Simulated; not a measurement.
# Collinear magnetic orders of LiVS2, part 2 of 2

Does LiVS2 prefer parallel or opposed moments?

Plane-wave spin-polarised DFT; first run at PBEsol with U = 3.2 eV on V d; each input names its own settings.

So far, largest site moment (μB): step 2 (run 1 (ferro +)) 1.80; step 3 (run 2 (antiferro q=(0,0,1/2) +−)) 1.75; step 4 (run 3 (antiferro q=(0,1/2,1/2) +−)) 1.75.

## Step 5: Start 4: antiferro q=(1/2,1/2,1/2) +−

Level of this step: PBEsol with U = 3.2 eV on V d; plane-wave spin-polarised DFT, collinear, default PAW files, self-consistent single point.

To compare like with like, the orbital state of the lowest run so far is carried over.

The cell is doubled to 8 atoms to hold this order.

This run holds the same structure in another cell (a 6.315 → 12.629 Å, b 12.629 → 12.133 Å, α 16.1 → 16.6°, β 28.3 → 16.1°, γ 32.2 → 16.1°).

input.yaml

```yaml
crystal:
  lattice:
    - [3.5045761608, 2.0233679898, 11.9635320538]
    - [0.0, 2.0233679898, 11.9635320538]
    - [1.7522880804, -1.0116839949, 11.9635320538]
  atoms:
    - { symbol: Li, position: [0.0, 0.0, 0.0] }
    - { symbol: Li, position: [0.5, 0.0, 0.0] }
    - { symbol: V, position: [0.75, 0.5, 0.5], spin: 2.0 }
    - { symbol: V, position: [0.25, 0.5, 0.5], spin: -2.0 }
    - { symbol: S, position: [0.6216435, 0.756713, 0.756713] }
    - { symbol: S, position: [0.1216435, 0.756713, 0.756713] }
    - { symbol: S, position: [0.8783565, 0.243287, 0.243287] }
    - { symbol: S, position: [0.3783565, 0.243287, 0.243287] }
magnetization:
  spin_polarized: true
kpoints:
  mp_grid: { grid: [4, 8, 8] }
hamiltonian:
  xc: pbesol
  hubbard:
    occupation_matrices:
      a1_more:
        matrix:
          - [0.1425, 0.0, 0.0724, 0.1109, 0.0]
          - [0.0, 0.6434, 0.0, 0.0, 0.3053]
          - [0.0724, 0.0, 0.6166, 0.2944, 0.0]
          - [0.1109, 0.0, 0.2944, 0.699, 0.0]
          - [0.0, 0.3053, 0.0, 0.0, 0.7028]
      a1_less:
        matrix:
          - [0.0815, 0.0, 0.0057, -0.0071, 0.0]
          - [0.0, 0.2141, 0.0, 0.0, -0.0962]
          - [0.0057, 0.0, 0.1977, -0.0902, 0.0]
          - [-0.0071, 0.0, -0.0902, 0.1256, 0.0]
          - [0.0, -0.0962, 0.0, 0.0, 0.1231]
    sites:
      - { site: 2, l: d, u_eff: 3.2, starting_ns: [{ spin: up, occupation_matrix: a1_more }, { spin: down, occupation_matrix: a1_less }] }
      - { site: 3, l: d, u_eff: 3.2, starting_ns: [{ spin: up, occupation_matrix: a1_less }, { spin: down, occupation_matrix: a1_more }] }
scf:
  occupations: { method: fermi_dirac, width: 0.1 }
  lower_state_search: "off"
checkpoint:
  write: ground.run
  compress: false
  write_wavefunctions: false
  write_every: 100000
```

Launch:

```console
> dft run input.yaml --threads 2 --pin off --max-ram 5120MiB --backend cpu --events-out ev --progress --plain --runs-dir out
```

Numbers of over 12 decimals in the logs are rounded to 6 here.

The program printed:

```text
[...]
Crystal: 8 atoms, lattice volume = 127.251 Å³
Basis set: ecut = 420 eV, 2463 PW (Γ), FFT grids on a1−a3, a2−a3, a3
Bands: 38, of which v1, the nominal top of the filled ones, is band 28 counted from 1 (27 counted from 0)
Symmetry: 4 space group operations
k-points: 78 of 256
[...]
Starting moments: Σ|m| = 4 μB on 2 of 8 sites
[...]
Free energy (F): -9720.440777 eV
[...]
Internal energy: -9720.439327 eV  (E = F + TS)
E sigma→0 (E₀):  -9720.440052 eV
Entropy (-TS):   -0.001450 eV (-0.181 meV/atom)
Fermi energy:    8.162258 eV
[...]
--- Specified on-site occupations, and those of the state reported ---
  electrons in the specified blocks: 7.0926 specified, 7.0945 found
[...]
Occupation matrices written to <dir>
[key lines of the parts left out:]
SCF converged after 18 iterations
Magnetization: 0.0000 μB (28.0000 up, 28.0000 down)
```

Wall time 18 s (2 threads of Arm Neoverse V2, shared host); peak memory 0.85 GiB.

The run ends antiferromagnetic, with moments up to 1.80 μB, 0.452 meV an atom below the first run in free energy.

## Step 6: Run 5 (ferro +)

The same order again, its shells started from the orbital state of the lowest run.

input.yaml

```yaml
crystal:
  lattice:
    - [1.7522880804, 1.0116839949, 5.9817660269]
    - [-1.7522880804, 1.0116839949, 5.9817660269]
    - [0.0, -2.0233679898, 5.9817660269]
  atoms:
    - { symbol: Li, position: [0.0, 0.0, 0.0] }
    - { symbol: V, position: [0.5, 0.5, 0.5], spin: 2.0 }
    - { symbol: S, position: [0.756713, 0.756713, 0.756713] }
    - { symbol: S, position: [0.243287, 0.243287, 0.243287] }
magnetization:
  spin_polarized: true
kpoints:
  mp_grid: { grid: [8, 8, 8] }
hamiltonian:
  xc: pbesol
  hubbard:
    occupation_matrices:
      a1_more:
        matrix:
          - [0.1425, 0.0, 0.0724, 0.1109, 0.0]
          - [0.0, 0.6434, 0.0, 0.0, 0.3053]
          - [0.0724, 0.0, 0.6166, 0.2944, 0.0]
          - [0.1109, 0.0, 0.2944, 0.699, 0.0]
          - [0.0, 0.3053, 0.0, 0.0, 0.7028]
      a1_less:
        matrix:
          - [0.0815, 0.0, 0.0057, -0.0071, 0.0]
          - [0.0, 0.2141, 0.0, 0.0, -0.0962]
          - [0.0057, 0.0, 0.1977, -0.0902, 0.0]
          - [-0.0071, 0.0, -0.0902, 0.1256, 0.0]
          - [0.0, -0.0962, 0.0, 0.0, 0.1231]
    sites:
      - { site: 1, l: d, u_eff: 3.2, starting_ns: [{ spin: up, occupation_matrix: a1_more }, { spin: down, occupation_matrix: a1_less }] }
scf:
  occupations: { method: fermi_dirac, width: 0.1 }
  lower_state_search: "off"
checkpoint:
  write: ground.run
  compress: false
  write_wavefunctions: false
  write_every: 100000
```

The program printed:

```text
[...]
Crystal: 4 atoms, lattice volume = 63.625 Å³
Basis set: ecut = 420 eV, 1249 PW (Γ), FFT grids on a1−a3, a2−a3, a3
Bands: 19, of which v1, the nominal top of the filled ones, is band 14 counted from 1 (13 counted from 0)
Symmetry: 4 space group operations
k-points: 150 of 512
[...]
Starting moments: Σ|m| = 2 μB on 1 of 4 sites
[...]
Free energy (F): -4860.218580 eV
[...]
Internal energy: -4860.217789 eV  (E = F + TS)
E sigma→0 (E₀):  -4860.218185 eV
Entropy (-TS):   -0.000791 eV (-0.198 meV/atom)
Fermi energy:    8.167098 eV
[...]
--- Specified on-site occupations, and those of the state reported ---
  electrons in the specified blocks: 3.5463 specified, 3.5467 found
[...]
Occupation matrices written to <dir>
[key lines of the parts left out:]
SCF converged after 25 iterations
Magnetization: 2.0001 μB (15.0000 up, 13.0000 down)
```

Wall time 21 s (2 threads); peak memory 0.58 GiB.

The run ends ferromagnetic, with moments up to 1.80 μB.

It ends on the same state as the earlier run of this order.

## Step 7: Energies of the orders

Lowest of the starts tried; no proof of the ground state. Ranking, by row:

```
                 typed order        final state  order kept  energy over the lowest (meV an atom)  energy (meV a magnetic atom)  largest moment (μB)  net moment (μB a cell)  atoms
    antiferro q=(0,0,1/2) +-  antiferromagnetic         yes                                     0                             0                1.749                       0      8
antiferro q=(1/2,1/2,1/2) +-  antiferromagnetic         yes                                 0.082                         0.329                1.805                       0      8
  antiferro q=(0,1/2,1/2) +-  antiferromagnetic         yes                                 0.083                         0.332                1.748                       0      8
                     ferro +      ferromagnetic         yes                                 0.534                         2.138                1.802                       2      4
```

## Step 8: Results

* lowest state found: antiferromagnetic (typed antiferro q=(0,0,1/2) +−)
* largest site moment in that state: 1.75 μB
* net moment a cell in that state: 0 μB
* next state: antiferromagnetic, 0.329 meV a magnetic atom higher

In words: Of the runs that finished, the antiferromagnetic state from the start «antiferro q=(0,0,1/2) +−» lies lowest, with moments up to 1.75 μB, 0.33 meV a magnetic atom below the next, another antiferromagnetic state. The two lowest states lie so close that the mesh, the functional or spin–orbit coupling could swap them. The moments on V change by no more than 4 % between the orders, so they keep their size.

What this leaves open: Only 4 distinct collinear end states were compared; further patterns, canted and longer-period orders are not in the ranking. The cell is a computed entry of a database, at its computed volume; whether it is the phase that this substance takes at low temperature was not checked, so the results belong to this structure alone. The program's own search for lower states was off in the run that this rests on.

[Logs and program files are shortened in this print: banners, set-up blocks, solver, clock and traceback lines can be left out without a mark of their own.]

[Logs are printed without paths, hosts, clocks, repeated set-up lines and the standing remarks that a program may print on its own settings, such as how far it seeks lower states.]

[Hosts, paths, dates, database ids (printed as entryN), source tags and the programs' standing remarks are cut or masked in the printed files.]

[Where a cell is said to come from a database of computed structures, the database is the Materials Project.]
